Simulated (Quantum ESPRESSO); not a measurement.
## Energy-loss spectra of PbS (Galena) at finite momentum

What would EELS show for PbS (Galena) at finite q? The cell comes from an older database entry, whose edges can differ from later determinations, mostly by under a per cent.

Calculated with Quantum ESPRESSO 7.5; DFT, PBE, plane waves with norm-conserving potentials (PseudoDojo), scalar-relativistic, Liouville-Lanczos linear response at finite momentum transfer.

The database entry behind the starting cell differs from later determinations by our own check (about 0.1 % short), so it need not match the best structure at ambient conditions.

## (1) The structure

Symmetry: Fm-3m, No. 225, cubic system. The conventional cell has a = 5.931 Å, b = 5.931 Å, c = 5.931 Å, α = 90.00°, β = 90.00°, γ = 90.00°. Pb has 6 S at 2.97 Å nearest. S has 6 Pb at 2.97 Å nearest. Farther neighbours and most contacts between anions are not listed.

As a file:

```cif
data_structure
_symmetry_space_group_name_H-M 'P 1'
_symmetry_Int_Tables_number 1
_cell_length_a 4.1942
_cell_length_b 4.1942
_cell_length_c 4.1942
_cell_angle_alpha 60.000
_cell_angle_beta 60.000
_cell_angle_gamma 60.000
_cell_volume 52.17
loop_
_atom_site_label
_atom_site_type_symbol
_atom_site_fract_x
_atom_site_fract_y
_atom_site_fract_z
_atom_site_occupancy
Pb1 Pb 0.00000 0.00000 0.00000 1
S2 S 0.50000 0.50000 0.50000 1
```

## (2) Ground state

The self-consistent density comes first; it also tells whether there is a gap, which decides the occupations and the need for a Drude term.

This step: DFT, PBE, plane waves with norm-conserving potentials (PseudoDojo), scalar-relativistic, ground state (Quantum ESPRESSO 7.5).

The input, scf.in:

```
&control
  calculation = 'scf'
  prefix = 'x'
  outdir = './tmp'
  pseudo_dir = './'
  verbosity = 'high'
/
&system
  ibrav = 0
  nat = 2
  ntyp = 2
  ecutwfc = 70
  occupations = 'smearing'
  smearing = 'fd'
  degauss = 0.003675
  nbnd = 14
/
&electrons
  conv_thr = 1e-09
  electron_maxstep = 100
/
ATOMIC_SPECIES
  Pb 1.0 Pb.upf
  S 1.0 S.upf
CELL_PARAMETERS angstrom
  0.000000000000 2.965750000000 2.965750000000
  2.965750000000 0.000000000000 2.965750000000
  2.965750000000 2.965750000000 0.000000000000
ATOMIC_POSITIONS crystal
  Pb 0.000000000000 0.000000000000 0.000000000000
  S 0.500000000000 0.500000000000 0.500000000000
K_POINTS automatic
  7 7 7 0 0 0
```

On the command line:

```sh
mpirun -n 4 pw.x -nk 4 -in scf.in
```

What it wrote:

```text
for quantum simulation of materials; please cite

     using ibrav=0 with symmetry is DISCOURAGED, use correct ibrav instead

     G-vector sticks info
     --------------------
     sticks:   dense  smooth     PW     G-vecs:    dense   smooth      PW
     Sum        1213    1213    361                27941    27941    4477

     Using Slab Decomposition

     bravais-lattice index     =            0
     lattice parameter (alat)  =       7.9259  a.u.
[...]
hartree contribution      =      30.47894167 Ry
     xc contribution           =     -46.34266540 Ry
     ewald contribution        =    -111.22964404 Ry

     convergence has been achieved in  10 iterations

     XML data file, charge density, pseudopotentials, collected wavefunctions

                                        0.00s GPU  (     202 calls)

=------------------------------------------------------------------------------=
   JOB DONE.
=------------------------------------------------------------------------------=
[key lines of the parts left out:]
!    total energy              =    -162.91801030 Ry
the Fermi energy is     8.9261 ev
```

The job ended after 11 s (4 MPI ranks of Arm Neoverse N1, shared host; peak memory 0.07 GiB).

Read-outs, printed or worked out from the files:

| Property | Result |
| --- | --- |
| total energy | -162.9 Ry |
| gap on the k-mesh | 0.9583 eV |
| direct gap on the mesh | 0.9583 eV |

There is a gap, 0.96 eV on this mesh (points off the mesh can give less).

## (3) Ground state with the final occupations

The ground state once more, with the occupations that the first run showed to fit.

Changes to scf.in since step 2:

```diff
@@ -12,6 +12,3 @@
   ecutwfc = 70
-  occupations = 'smearing'
-  smearing = 'fd'
-  degauss = 0.003675
-  nbnd = 14
+  occupations = 'fixed'
 /
```

On the command line:

```sh
mpirun -n 4 pw.x -nk 4 -in scf.in
```

What it wrote:

```text
[banner, memory and clock lines left out]

     using ibrav=0 with symmetry is DISCOURAGED, use correct ibrav instead

     G-vector sticks info

     bravais-lattice index     =            0
     lattice parameter (alat)  =       7.9259  a.u.
     unit-cell volume          =     352.0710 (a.u.)^3
     number of atoms/cell      =            2
     number of atomic types    =            2
     number of electrons       =        20.00
     number of Kohn-Sham states=           10
[...]
!    total energy              =    -162.91801027 Ry
     estimated scf accuracy    <          1.5E-10 Ry

     The total energy is the sum of the following terms:
     one-electron contribution =     -35.82465715 Ry
     hartree contribution      =      30.47894106 Ry
     xc contribution           =     -46.34265015 Ry
     ewald contribution        =    -111.22964404 Ry

     convergence has been achieved in   9 iterations

     XML data file, charge density, pseudopotentials, collected wavefunctions

                                        0.00s GPU  (     200 calls)
```

Wall time 8.3 s (4 MPI ranks); peak memory 0.07 GiB.

## (4) Loss function, TDDFT

At finite momentum transfer the loss function −Im 1/ε shows plasmons and single-particle transitions.

This step: DFT, PBE, plane waves with norm-conserving potentials (PseudoDojo), scalar-relativistic, Liouville-Lanczos linear response at finite momentum transfer (Quantum ESPRESSO 7.5).

The input, eels.in:

```
&lr_input
  prefix = 'x'
  outdir = './tmp'
  restart = .false.
/
&lr_control
  calculator = 'lanczos'
  itermax = 300
  q1 = 0.20026
  q2 = 0.0
  q3 = 0.0
  approximation = 'TDDFT'
  pseudo_hermitian = .true.
/
```

The input, spectrum.in:

```
&lr_input
  prefix = 'x'
  outdir = './tmp'
  eels = .true.
  itermax0 = 300
  itermax = 20000
  extrapolation = 'osc'
  epsil = 0.02205
  units = 1
  start = 0.0
  end = 40
  increment = 0.08
/
```

On the command line:

```sh
mpirun -n 4 turbo_eels.x -nk 4 -in eels.in
turbo_spectrum.x -in spectrum.in
```

What it wrote:

```text
[banner, memory and clock lines left out]

     IMPORTANT: XC functional enforced from input :
     Exchange-correlation= PBE
                           (   1   4   3   4   0   0   0)
     Any further DFT definition will be discarded

     G-vector sticks info

     I. Timrov, N. Vast, R. Gebauer, and S. Baroni,
     Electron energy loss and inelastic x-ray scattering cross sections
     from time-dependent density-functional perturbation theory
     Phys. Rev. B 88, 064301 (2013); ibid. 91, 139901 (2015).

     I. Timrov, N. Vast, R. Gebauer, and S. Baroni,
     to time-dependent density-functional perturbation theory
     Comp. Phys. Commun. 196, 460 (2015).

     O. Motornyi, N. Vast, I. Timrov, O. Baseggio, S. Baroni, and A. Dal Corso
     Electron energy loss spectroscopy of bulk gold with ultrasoft
     pseudopotentials and the Liouville-Lanczos method
     Phys. Rev. B  102, 035156 (2020).

     Using the TDDFT approximation

     Transferred momentum: q = (   0.20026   0.00000   0.00000  ) in units 2*pi/a

     G-vector sticks info

     bravais-lattice index     =            0
     lattice parameter (alat)  =       7.9259  a.u.
     unit-cell volume          =     352.0710 (a.u.)^3
     number of atoms/cell      =            2
     number of atomic types    =            2
     number of electrons       =        20.00
     number of Kohn-Sham states=           10
     kinetic-energy cutoff     =      70.0000  Ry
     charge density cutoff     =     280.0000  Ry
     Exchange-correlation= PBE
                           (   1   4   3   4   0   0   0)

     celldm(1)=   7.925897  celldm(2)=   0.000000  celldm(3)=   0.000000
     celldm(4)=   0.000000  celldm(5)=   0.000000  celldm(6)=   0.000000

     crystal axes: (cart. coord. in units of alat)
               a(1) = (   0.000000   0.707107   0.707107 )
               a(2) = (   0.707107   0.000000   0.707107 )
               a(3) = (   0.707107   0.707107   0.000000 )

     reciprocal axes: (cart. coord. in units 2 pi/alat)
               b(1) = ( -0.707107  0.707107  0.707107 )
               b(2) = (  0.707107 -0.707107  0.707107 )
               b(3) = (  0.707107  0.707107 -0.707107 )

     ./Pb.upf
     Pseudo is Norm-conserving + core correction, Zval = 14.0
     Generated using ONCVPSP code by D. R. Hamann
     Using radial grid of 1678 points,  6 beta functions with:
                l(1) =   0
                l(2) =   0
                l(3) =   1
                l(4) =   1
                l(5) =   2
                l(6) =   2

     ./S.upf
     Pseudo is Norm-conserving + core correction, Zval =  6.0
     Generated using ONCVPSP code by D. R. Hamann
     Using radial grid of 1146 points,  6 beta functions with:
                l(1) =   0
                l(2) =   0
                l(3) =   1
                l(4) =   1
                l(5) =   2
                l(6) =   2

     atomic species   valence    mass     pseudopotential
     Pb               14.00     1.00000     Pb( 1.00)
     S                 6.00     1.00000     S ( 1.00)

     48 Sym. Ops., with inversion, found

   Cartesian axes

     site n.     atom                  positions (alat units)
         1        Pb     tau(   1) = (   0.0000000   0.0000000   0.0000000  )
         2        S      tau(   2) = (   0.7071068   0.7071068   0.7071068  )

     number of k points=   140

     Number of k-points >= 100: set verbosity='high' to print them.

     Dense  grid:    27941 G-vectors     FFT dimensions: (  45,  45,  45)

     The potential is recalculated from file :

     Starting wfcs are   13 atomic wfcs

     Band Structure Calculation
     Davidson diagonalization with overlap

     ethr =  1.00E-11,  avg # of iterations = 15.3

     End of band structure calculation

     Number of k-points >= 100: set verbosity='high' to print the bands.

     highest occupied level (ev):     8.4463

     XML data file, pseudopotentials, collected wavefunctions

     bravais-lattice index     =            0
     lattice parameter (a_0)   =       7.9259  a.u.
     unit-cell volume          =     352.0710 (a.u.)^3
     number of atoms/cell      =            2
     number of atomic types    =            2
     kinetic-energy cut-off    =      70.0000  Ry
     charge density cut-off    =     280.0000  Ry
     Exchange-correlation= PBE
                           (   1   4   3   4   0   0   0)

     celldm(1)=    7.92590  celldm(2)=    0.00000  celldm(3)=    0.00000
     celldm(4)=    0.00000  celldm(5)=    0.00000  celldm(6)=    0.00000

     crystal axes: (cart. coord. in units of a_0)
               a(1) = (  0.0000  0.7071  0.7071 )
               a(2) = (  0.7071  0.0000  0.7071 )
               a(3) = (  0.7071  0.7071  0.0000 )

     reciprocal axes: (cart. coord. in units 2 pi/a_0)
               b(1) = ( -0.7071  0.7071  0.7071 )
               b(2) = (  0.7071 -0.7071  0.7071 )
               b(3) = (  0.7071  0.7071 -0.7071 )

     Atoms inside the unit cell:

   Cartesian axes

     site n.  atom      mass           positions (a_0 units)
        1     Pb      1.0000   tau( 1) = (    0.00000    0.00000    0.00000  )
        2     S       1.0000   tau( 2) = (    0.70711    0.70711    0.70711  )

      8 Sym.Ops. (no q -> -q+G )

                                    s                        frac. trans.

      isym =  1     identity

 cryst.   s( 1) = (     1          0          0      )
                  (     0          1          0      )
                  (     0          0          1      )

 cart.    s( 1) = (  1.0000000 -0.0000000  0.0000000 )
                  ( -0.0000000  1.0000000  0.0000000 )
                  ( -0.0000000  0.0000000  1.0000000 )

 cryst.   s( 2) = (    -1          0          0      )
                  (    -1          0          1      )
                  (    -1          1          0      )

 cart.    s( 2) = (  1.0000000  0.0000000 -0.0000000 )
                  ( -0.0000000 -1.0000000 -0.0000000 )
                  ( -0.0000000 -0.0000000 -1.0000000 )

 cryst.   s( 3) = (     0         -1          1      )
                  (     0          0          1      )
                  (    -1          0          1      )

 cart.    s( 3) = (  1.0000000 -0.0000000 -0.0000000 )
                  ( -0.0000000 -0.0000000  1.0000000 )
                  ( -0.0000000 -1.0000000  0.0000000 )

 cryst.   s( 4) = (     0          1         -1      )
                  (    -1          1          0      )
                  (     0          1          0      )

 cart.    s( 4) = (  1.0000000  0.0000000  0.0000000 )
                  ( -0.0000000  0.0000000 -1.0000000 )
                  ( -0.0000000  1.0000000 -0.0000000 )

 cryst.   s( 5) = (     0         -1          1      )
[...]
cart.    s( 5) = (  1.0000000 -0.0000000 -0.0000000 )
[...]
cryst.   s( 6) = (     0          1         -1      )
[...]
cart.    s( 6) = (  1.0000000  0.0000000  0.0000000 )
[...]
cryst.   s( 7) = (    -1          0          0      )
                  (    -1          1          0      )
                  (    -1          0          1      )

 cart.    s( 7) = (  1.0000000 -0.0000000  0.0000000 )
                  ( -0.0000000 -0.0000000 -1.0000000 )
                  ( -0.0000000 -1.0000000 -0.0000000 )

 cryst.   s( 8) = (     1          0          0      )
                  (     0          0          1      )
                  (     0          1          0      )

 cart.    s( 8) = (  1.0000000  0.0000000 -0.0000000 )
                  ( -0.0000000  0.0000000  1.0000000 )
                  ( -0.0000000  1.0000000  0.0000000 )

     G cutoff =  445.5486  (  27941 G-vectors)     FFT grid: ( 45, 45, 45)
     number of k points=   140
                       cart. coord. in units 2pi/a_0
        k(    1) = (   0.0000000   0.0000000   0.0000000), wk =   0.0058309
        k(    2) = (   0.2002600   0.0000000   0.0000000), wk =   0.0000000
        k(    3) = (   0.1010153   0.1010153  -0.1010153), wk =   0.0233236
        k(    4) = (   0.3012753   0.1010153  -0.1010153), wk =   0.0000000
        k(    5) = (   0.2020305   0.2020305  -0.2020305), wk =   0.0233236
        k(    6) = (   0.4022905   0.2020305  -0.2020305), wk =   0.0000000
        k(    7) = (   0.3030458   0.3030458  -0.3030458), wk =   0.0233236
        k(    8) = (   0.5033058   0.3030458  -0.3030458), wk =   0.0000000
        k(    9) = (   0.2020305  -0.0000000   0.0000000), wk =   0.0058309
        k(   10) = (   0.4022905  -0.0000000   0.0000000), wk =   0.0000000
        k(   11) = (   0.3030458   0.1010153  -0.1010153), wk =   0.0233236
        k(   12) = (   0.5033058   0.1010153  -0.1010153), wk =   0.0000000
        k(   13) = (   0.4040610   0.2020305  -0.2020305), wk =   0.0233236
        k(   14) = (   0.6043210   0.2020305  -0.2020305), wk =   0.0000000
        k(   15) = (  -0.2020305  -0.4040610   0.4040610), wk =   0.0233236
        k(   16) = (  -0.0017705  -0.4040610   0.4040610), wk =   0.0000000
[...]
k(  133) = (   0.6060915   0.4040610   0.0000000), wk =   0.0233236
        k(  134) = (   0.8063515   0.4040610   0.0000000), wk =   0.0000000
        k(  135) = (  -0.6060915   0.4040610  -0.0000000), wk =   0.0233236
        k(  136) = (  -0.4058315   0.4040610  -0.0000000), wk =   0.0000000
        k(  137) = (  -0.4040610   0.6060915   0.0000000), wk =   0.0233236
        k(  138) = (  -0.2038010   0.6060915   0.0000000), wk =   0.0000000
        k(  139) = (   0.4040610   0.6060915  -0.0000000), wk =   0.0233236
        k(  140) = (   0.6043210   0.6060915  -0.0000000), wk =   0.0000000

     ./Pb.upf
     Pseudo is Norm-conserving + core correction, Zval = 14.0
     Generated using ONCVPSP code by D. R. Hamann
     Using radial grid of 1678 points,  6 beta functions with:
                l(1) =   0
                l(2) =   0
                l(3) =   1
                l(4) =   1
                l(5) =   2
                l(6) =   2

     ./S.upf
     Pseudo is Norm-conserving + core correction, Zval =  6.0
     Generated using ONCVPSP code by D. R. Hamann
     Using radial grid of 1146 points,  6 beta functions with:
                l(1) =   0
                l(2) =   0
                l(3) =   1
                l(4) =   1
                l(5) =   2
                l(6) =   2

     LANCZOS LINEAR-RESPONSE SPECTRUM CALCULATION

     Using the pseudo-Hermitian Lanczos algorithm

     Number of Lanczos iterations =    300

     Lanczos iteration:      1
     alpha(00000001)=  0.000000
     beta (00000001)=  0.699032
     gamma(00000001)=  0.699032
     z1=       1  0.000000000000000E+00  0.000000000000000E+00

     Lanczos iteration:      2
     alpha(00000002)=  0.000000
     beta (00000002)=  9.924852
     gamma(00000002)=  9.924852
     z1=       1  0.704324849513425E-01  0.396729448238216E-18

     Lanczos iteration:      3
     alpha(00000003)=  0.000000
     beta (00000003)= 15.408461
     gamma(00000003)= 15.408461
     z1=       1  0.000000000000000E+00  0.000000000000000E+00

     Lanczos iteration:      4
     alpha(00000004)=  0.000000
     beta (00000004)= 19.913253
     gamma(00000004)= 19.913253
     z1=       1 -0.544991930033823E-01  0.154830813507790E-13

     Lanczos iteration:      5
     alpha(00000005)=  0.000000
     beta (00000005)= 29.246123
     gamma(00000005)= 29.246123
     z1=       1  0.000000000000000E+00  0.000000000000000E+00

     Lanczos iteration:      6
     alpha(00000006)=  0.000000
     beta (00000006)= 38.661659
     gamma(00000006)= 38.661659
     z1=       1  0.412266347724740E-01 -0.175430718690479E-13

     Lanczos iteration:      7
     alpha(00000007)=  0.000000
     beta (00000007)= 32.816486
     gamma(00000007)= 32.816486
     z1=       1  0.000000000000000E+00  0.000000000000000E+00

     Lanczos iteration:      8
     alpha(00000008)=  0.000000
     beta (00000008)= 32.315839
     gamma(00000008)= 32.315839
     z1=       1 -0.418653312795868E-01  0.257702764505456E-13

     Lanczos iteration:      9
     alpha(00000009)=  0.000000
     beta (00000009)= 37.438955
     gamma(00000009)= 37.438955
     z1=       1  0.000000000000000E+00  0.000000000000000E+00

     Lanczos iteration:     10
     alpha(00000010)=  0.000000
     beta (00000010)= 35.765657
     gamma(00000010)= 35.765657
     z1=       1  0.438240037746834E-01 -0.327612824601791E-13

[... 280 further cycles ...]
     Lanczos iteration:    291
     alpha(00000291)=  0.000000
     beta (00000291)= 35.218393
     gamma(00000291)= 35.218393
     z1=       1  0.000000000000000E+00  0.000000000000000E+00

     Lanczos iteration:    292
     alpha(00000292)=  0.000000
     beta (00000292)= 35.359560
     gamma(00000292)= 35.359560
     z1=       1 -0.622687515357969E-02  0.283981748387206E-14

     Lanczos iteration:    293
     alpha(00000293)=  0.000000
     beta (00000293)= 35.006147
     gamma(00000293)= 35.006147
     z1=       1  0.000000000000000E+00  0.000000000000000E+00

     Lanczos iteration:    294
     alpha(00000294)=  0.000000
     beta (00000294)= 35.551043
     gamma(00000294)= 35.551043
     z1=       1  0.613143491628143E-02 -0.317857332958201E-14

     Lanczos iteration:    295
     alpha(00000295)=  0.000000
     beta (00000295)= 35.433443
     gamma(00000295)= 35.433443
     z1=       1  0.000000000000000E+00  0.000000000000000E+00

     Lanczos iteration:    296
     alpha(00000296)=  0.000000
     beta (00000296)= 35.093483
     gamma(00000296)= 35.093483
     z1=       1 -0.619083170673912E-02  0.371373783727079E-14

     Lanczos iteration:    297
     alpha(00000297)=  0.000000
     beta (00000297)= 35.319611
     gamma(00000297)= 35.319611
     z1=       1  0.000000000000000E+00  0.000000000000000E+00

     Lanczos iteration:    298
     alpha(00000298)=  0.000000
     beta (00000298)= 35.551428
     gamma(00000298)= 35.551428
     z1=       1  0.615046385227301E-02 -0.430368990618576E-14

     Lanczos iteration:    299
     alpha(00000299)=  0.000000
     beta (00000299)= 34.979221
     gamma(00000299)= 34.979221
     z1=       1  0.000000000000000E+00  0.000000000000000E+00

     Lanczos iteration:    300
     alpha(00000300)=  0.000000
     beta (00000300)= 35.509621
     gamma(00000300)= 35.509621
     z1=       1 -0.605859563193017E-02  0.498559890794235E-14
     End of Lanczos iterations

     Finished linear response calculation...

                                        0.00s GPU  (     150 calls)
                                        0.00s GPU  (    2700 calls)

     US routines

     EELS routines
                                        0.00s GPU  (     150 calls)
```

Wall time 6.9 min (4 MPI ranks); peak memory 0.18 GiB; 28 min of CPU time.

Numbers from this step:

| Quantity | Value |
| --- | --- |
| f-sum rule violated by | 53.6 % |
| centre of weight of the strongest loss peak in the window | 14.92 eV |

(Part 1 of 2 ends here.)

[Machine, clock, banner and «Message from routine» lines are left out of the logs.]

[Logs are printed without paths, hosts, clocks, repeated set-up lines and the standing remarks that a program may print on its own settings, such as how far it seeks lower states.]

[Hosts, paths, dates, database ids (printed as entryN), source tags and the programs' standing remarks are cut or masked in the printed files.]
